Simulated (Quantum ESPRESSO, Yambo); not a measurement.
Two runs on SiC (P6_3mc).

The structure is hexagonal, space group P6_3mc (No. 186). The conventional cell has a = 3.077 Å, b = 3.077 Å, c = 15.098 Å, α = 90.00°, β = 90.00°, γ = 120.00°. Si has 4 C at 1.88 to 1.89 Å nearest. Nearest to Si lie 4 C at 1.89 Å. Nearest to C lie 4 Si at 1.88 to 1.89 Å. Nearest to C lie 4 Si at 1.89 Å. Farther neighbours are not listed.

```xyz
12
Lattice="3.0766 0.0000 0.0000 -1.5383 2.6644 0.0000 0.0000 0.0000 15.0981" Properties=species:S:1:pos:R:3 pbc="T T T"
Si    0.0000    1.7763   12.5765
Si    1.5383    0.8881    5.0275
Si    1.5383    0.8881   10.0629
Si    0.0000    1.7763    2.5138
Si    0.0000    0.0000    7.5450
Si    0.0000    0.0000   15.0940
C     0.0000    0.0000   13.2013
C     0.0000    0.0000    5.6522
C     0.0000    1.7763   10.6894
C     1.5383    0.8881    3.1404
C     1.5383    0.8881    8.1759
C     0.0000    1.7763    0.6269
```

The cell and positions are those that the Materials Project relaxed with its own functionals (PBE, PBE+U or r2SCAN), kept fixed.

The first (Yambo, G0W0 on PBE, norm-conserving files, 6×6×1 mesh, 234 bands, screening to 136.1 eV, Godby-Needs plasmon pole) moved the gap on the mesh from 2.03 eV to 2.63 eV.

What gap does the second give (Yambo, one-shot COHSEX on PBE, norm-conserving files, 6×6×1 mesh, 234 bands, screening to 136.1 eV, static)?

3.44 eV, that is +0.81 eV from the first. The static limit lacks the factor Z and usually overshoots.

In the one-shot COHSEX run levels were corrected at 2 k points alone, so a gap called «on the mesh» is the least over those, and an edge elsewhere would be missed.

The 6×6×1 mesh is coarse for this cell, which bears on the long-range parts of exchange and screening.

Wall times in the study that this comes from, which may hold more runs than are used here (PBE, SiC, 12 atoms, cutoff 74 Ry), all on 4 MPI ranks of Arm Neoverse V1, shared host:

| program | run | k-mesh | bands | wall time |
| --- | --- | --- | --- | --- |
| Quantum ESPRESSO's pw.x | SCF | 6×6×2 | – | 36 s |
| Quantum ESPRESSO's pw.x | states at fixed density | 6×6×1 | 540 | 3.2 min |

Each time is that of one step. Some steps read the files of earlier runs, which need not all be listed here.

[Paths, hosts, dates, memory and timing lines, banners, echoed tables and standing remarks are left out of the program output.]

[Logs are printed without paths, hosts, clocks, repeated set-up lines and the standing remarks that a program may print on its own settings, such as how far it seeks lower states.]

[Runs of the session that timed out or met a known fault of the program may be left out.]

[Hosts, paths, dates, database ids (printed as entryN), source tags and the programs' standing remarks are cut or masked in the printed files.]

[This study's Quantum ESPRESSO runs used version 7.5.]
